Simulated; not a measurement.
## Formation energy and levels of the substitutional impurity Sb_Li in LiTaF6 (R-3)

Aim: at which Fermi levels does Sb_Li in LiTaF6 (R-3) change its charge? The model is a cell of 64 host atoms with 1 Li taken out and 1 Sb put in.

Program: an electronic-structure code. Level of theory: place-levels on LDA runs: charge-transition levels and formation energies with image-charge correction and potential alignment at the atomic sites. Results are calculated unless marked as measured.

## Step 1: The starting structure

The cell holds 64 atoms: 7 Li, 8 Ta, 48 F and 1 Sb. Its edges and angles: a = 10.633 Å, b = 10.633 Å, c = 10.633 Å, α = 56.4°, β = 56.4°, γ = 56.4°. It derives from LiTaF6 (space group R-3). Nearest the centre at fractional (0.250, 0.750, 0.750): Sb25 at 0.00 Å, F28 at 1.95 Å, F31 at 1.95 Å, F30 at 1.95 Å, F32 at 1.95 Å, F29 at 1.95 Å, F27 at 1.95 Å, F47 at 3.65 Å.

As a file:

```xyz
64
Lattice="5.0267 2.9022 8.9092 -5.0267 2.9022 8.9092 0.0000 -5.8043 8.9092" Properties=species:S:1:pos:R:3 pbc="T T T"
Li    0.0000    0.0000    6.6819
Ta    0.0000    0.0000    0.0000
F     0.9809   -1.2412    7.8146
F    -1.5653   -0.2289    7.8146
F     0.5844    1.4701    7.8146
F    -0.9809    1.2412    5.5492
F     1.5653    0.2289    5.5492
F    -0.5844   -1.4701    5.5492
Li    0.0000   -2.9022   11.1365
Ta    0.0000   -2.9022    4.4546
F     0.9809   -4.1433   12.2692
F    -1.5653   -3.1311   12.2692
F     0.5844   -1.4321   12.2692
F    -0.9809   -1.6610   10.0038
F     1.5653   -2.6733   10.0038
F    -0.5844   -4.3722   10.0038
Li   -2.5134    1.4511   11.1365
Ta   -2.5134    1.4511    4.4546
F    -1.5325    0.2099   12.2692
F    -4.0787    1.2222   12.2692
F    -1.9289    2.9211   12.2692
F    -3.4942    2.6923   10.0038
F    -0.9480    1.6800   10.0038
F    -3.0978   -0.0190   10.0038
Sb   -2.5134   -1.4511   15.5911
Ta   -2.5134   -1.4511    8.9092
F    -1.5325   -2.6923   16.7239
F    -4.0787   -1.6800   16.7239
F    -1.9289    0.0190   16.7239
F    -3.4942   -0.2099   14.4584
F    -0.9480   -1.2222   14.4584
F    -3.0978   -2.9211   14.4584
Li    2.5134    1.4511   11.1365
Ta    2.5134    1.4511    4.4546
F     3.4942    0.2099   12.2692
F     0.9480    1.2222   12.2692
F     3.0978    2.9211   12.2692
F     1.5325    2.6923   10.0038
F     4.0787    1.6800   10.0038
F     1.9289   -0.0190   10.0038
Li    2.5134   -1.4511   15.5911
Ta    2.5134   -1.4511    8.9092
F     3.4942   -2.6923   16.7239
F     0.9480   -1.6800   16.7239
F     3.0978    0.0190   16.7239
F     1.5325   -0.2099   14.4584
F     4.0787   -1.2222   14.4584
F     1.9289   -2.9211   14.4584
Li    0.0000    2.9022   15.5911
Ta    0.0000    2.9022    8.9092
F     0.9809    1.6610   16.7239
F    -1.5653    2.6733   16.7239
F     0.5844    4.3722   16.7239
F    -0.9809    4.1433   14.4584
F     1.5653    3.1311   14.4584
F    -0.5844    1.4321   14.4584
Li    0.0000    0.0000   20.0457
Ta    0.0000    0.0000   13.3638
F     0.9809   -1.2412   21.1785
F    -1.5653   -0.2289   21.1785
F     0.5844    1.4701   21.1785
F    -0.9809    1.2412   18.9130
F     1.5653    0.2289   18.9130
F    -0.5844   -1.4701   18.9130
```

Screening for the image-charge correction: ε∞ = 2.33, ε0 = (6.24, 6.24, 6.42), computed on the host (DFPT, LDA).

The cell's shortest repeat is 10.1 Å.

## Step 2: The runs of each charge state

A transition level is the Fermi level at which two charge states cost the same, so each charge needs its own total energy, at its own relaxed structure.

The atoms start from small random displacements, which break the site symmetry. Forces are taken at one point at (¼, ¼, ¼). The cell holds 1 electron fewer than the neutral one, with a uniform background that keeps it neutral on the whole. The electron count is odd, so at least one spin is unpaired; this run locks the moment at 1 μB.

One state's input; the others differ in charge, spin, start and seed, and in occupations where the table says so.

File qp1_M1.relax/input.yaml:

```yaml
crystal:
  lattice:
    - [2.51335179, 1.45108435, 4.45460915]
    - [-2.51335179, 1.45108435, 4.45460915]
    - [0.0, -2.90216864, 4.45460916]
  atoms:
    - { symbol: Li, position: [0.5, 0.5, 0.5] }
    - { symbol: Ta, position: [0.0, 0.0, 0.0] }
    - { symbol: F, position: [0.63733925, 0.24706806, 0.86987386] }
    - { symbol: F, position: [0.24706806, 0.86987386, 0.63733925] }
    - { symbol: F, position: [0.86987386, 0.63733925, 0.24706806] }
    - { symbol: F, position: [0.36266075, 0.75293194, 0.13012614] }
    - { symbol: F, position: [0.75293194, 0.13012614, 0.36266075] }
    - { symbol: F, position: [0.13012614, 0.36266075, 0.75293194] }
  supercell: [2, 2, 2]
  defects: [{ substitution: { at: 24, symbol: Sb } }]
total_charge: 1
basis:
  ecutwfc: 420
  xc_grid: 2
hamiltonian:
  xc: lda
kpoints:
  mp_grid: { grid: [1, 1, 1], shift: [0.25, 0.25, 0.25] }
magnetization:
  spin_polarized: true
  initial_magnetization: 1
  spin_locking: { lock_magnetization: hard }
scf:
  occupations: { method: fixed }
  max_iter: 60
output:
  forces: true
  charged_corrections: { epsilon: 2.33, static_epsilon: [6.24, 6.24, 6.42] }
relax:
  f_tol: 0.02
  max_steps: 80
  random_displacement: { seed: 6160 }
checkpoint:
  write: "../qp1_M1.relax.run"
  compress: false
  write_wavefunctions: true
  write_every: 100000
```

Command:

```bash
> dft run input.yaml --threads 4 --pin off --max-ram 6594MiB --backend cpu --events-out ev --progress --plain --runs-dir out
```

The run of this state that the levels use, under LDA:

File qp1_M1.point/input.yaml:

```yaml
crystal:
  checkpoint: "../qp1_M1.relax.run"
  host: checkpoint
total_charge: 1
basis:
  ecutwfc: 420
  xc_grid: 2
hamiltonian:
  xc: lda
kpoints:
  mp_grid: { grid: [1, 1, 1], shift: [0.25, 0.25, 0.25] }
magnetization:
  spin_polarized: true
  initial_magnetization: 1
  spin_locking: { lock_magnetization: hard }
scf:
  occupations: { method: fermi_dirac, width: 0.01 }
  max_iter: 60
output:
  forces: true
  eigenvalues: true
  charged_corrections:
    epsilon: 2.33
    static_epsilon: [6.24, 6.24, 6.42]
    defect_position: [0.25, 0.75, 0.75]
  eigenstates: { localisation: true }
  populations: true
  efg: {}
checkpoint:
  write: "../qp1_M1.point.run"
  compress: false
  write_wavefunctions: false
  write_every: 100000
```

Command:

```bash
> dft run input.yaml --threads 4 --pin off --max-ram 6594MiB --backend cpu --events-out ev --progress --plain --runs-dir out
```

Relaxations under LDA at one point at (¼, ¼, ¼); times on 4 threads of Intel Xeon Platinum 8488C (Sapphire Rapids), shared host:

| charge | moment (μB) | occupations | outcome | steps | largest displacement against the far atoms (Å) | time |
| --- | --- | --- | --- | --- | --- | --- |
| 0 | 0 | fixed | not converged | - | - | 23 s |
| 0 | 0 | fermi-dirac | converged | 34 | 1.20 | 3.7 min |
| +1 | 1 | fixed | converged | 10 | 0.48 | 2.2 min |
| +2 | 0 | fixed | converged | 12 | 0.43 | 64 s |

Single points under LDA at one point at (¼, ¼, ¼); times on 4 threads of Intel Xeon Platinum 8488C (Sapphire Rapids), shared host:

| charge | moment (μB) | occupations | outcome | time |
| --- | --- | --- | --- | --- |
| 0 | 0 | fermi-dirac | converged | 12 s |
| +1 | 1 | fermi-dirac | converged | 34 s |
| +2 | 0 | fermi-dirac | converged | 11 s |

Distances (Å) from Sb25 to the nearest atoms after relaxation with LDA:

| charge | moment (μB) | 1. | 2. | 3. | 4. | 5. | 6. |
| --- | --- | --- | --- | --- | --- | --- | --- |
| 0 | 0 | F 2.15 | F 2.20 | F 2.29 | F 2.45 | F 2.46 | Ta 2.83 |
| +1 | 1 | F 2.25 | F 2.25 | F 2.25 | F 2.25 | F 2.29 | F 2.30 |
| +2 | 0 | F 2.13 | F 2.13 | F 2.13 | F 2.21 | F 2.21 | F 2.21 |

## Step 3: place-levels, LDA

A charged cell interacts with its images and the background, and its potential has another zero than the host's. place-levels removes the first by a point-charge model, screened by the static dielectric constant since the ions have relaxed around the charge, and the second by comparing potentials at atoms far from the defect.

The host is a run of the defect-free crystal in the same cutoffs, grids and k-points, so that basis and sampling errors cancel in part in the differences. The host is run in a cell of 8 atoms on a matching mesh. Its band edges are searched through the zone by a band path, so the gap is smaller than, or equal to, that on the mesh. Chemical potentials are energies per atom of Li (bcc) and Sb (A7 rhombohedral), run with the same functional and cutoff.

File levels.point.yaml:

```yaml
host:
  run: host.point.run
states: [q0.point.run, qp1_M1.point.run, qp2.point.run]
geometry_from:
  q0.point.run: q0.relax_smeared.run
  qp1_M1.point.run: qp1_M1.relax.run
  qp2.point.run: qp2.relax.run
  host.point.run: host.relax.run
chemical_potentials:
  Li:
    energy: -201.638948
    dataset: "<sha256 of the dataset>"
  Sb:
    energy: -6335.821235
    dataset: "<sha256 of the dataset>"
```

Command:

```bash
> dft place-levels levels.point.yaml -- --threads 4 --pin off --max-ram 6594MiB
```

It took 0.16 s on 4 threads of Intel Xeon Platinum 8488C (Sapphire Rapids), shared host.

**Question.** What will these runs give for the gap of the host and level (plus 2/0)?

Of the charges placed (0, +1 and +2), the lowest changes at 4.94 eV (+2/0) above the valence top, in a gap of 6.55 eV. (+2/0) passes over charge +1, which lies 0.40 eV above the two there; a lower structure or spin state of it, if missed, would change that. Charges above +2 and below 0 were not placed, so these runs say nothing of levels that involve them.

```
gap of the host                                                             : 6.55 eV (LDA)
level (plus 2/plus 1)                                                       : 5.34 eV above the valence top, not a change between lowest states
level (plus 1/0)                                                            : 4.55 eV above the valence top, not a change between lowest states
level (plus 2/0)                                                            : 4.94 eV above the valence top
lowest of the charges placed, just above the valence top (0.02 eV)          : +2
lowest of the charges placed, just below the conduction bottom (0.02 eV)    : 0
lowest formation energy at mid-gap of the charges run, elemental references : 3.22 eV
```

States placed: +2 at 0 μB; +1 at 1 μB; 0 at 0 μB. Other spin states or structures, where not listed, weren't placed. Corrections reach 1.9 eV, so the cell is small for these charges and their levels are rough. At charge 0 the atom put in ends up to 1.0 Å from its starting place, so the name tells the start alone and the levels can join different sites. Sb is taken at its element; compounds, which aren't counted here, bound the chemical potentials and would shift these formation energies. The program doubts the alignment of potentials for at least one state, a sign that the cell is small. Keep in mind: one k-point off the zone centre stands for the whole zone; LDA makes the gap too small and tends to spread out bound carriers; where a gas molecule sets a chemical potential or the host's formation energy, its binding is uncorrected; spin–orbit coupling, which can matter with heavy atoms, is left out.

[Logs are printed without paths, hosts, clocks, repeated set-up lines and the standing remarks that a program may print on its own settings, such as how far it seeks lower states.]

[Hosts, paths, dates, database ids (printed as entryN), source tags and the programs' standing remarks are cut or masked in the printed files.]

[Where a table of states has a column of steps, it counts the stored structures, which are thinned; the runs took as many ionic steps or more.]

[A defect's name tells the site on which it was built; relaxed atoms can leave that site.]

[For some hosts the program warned that the k-mesh of the response run may be too coarse for force constants and the static dielectric constant; such warnings are not shown here.]
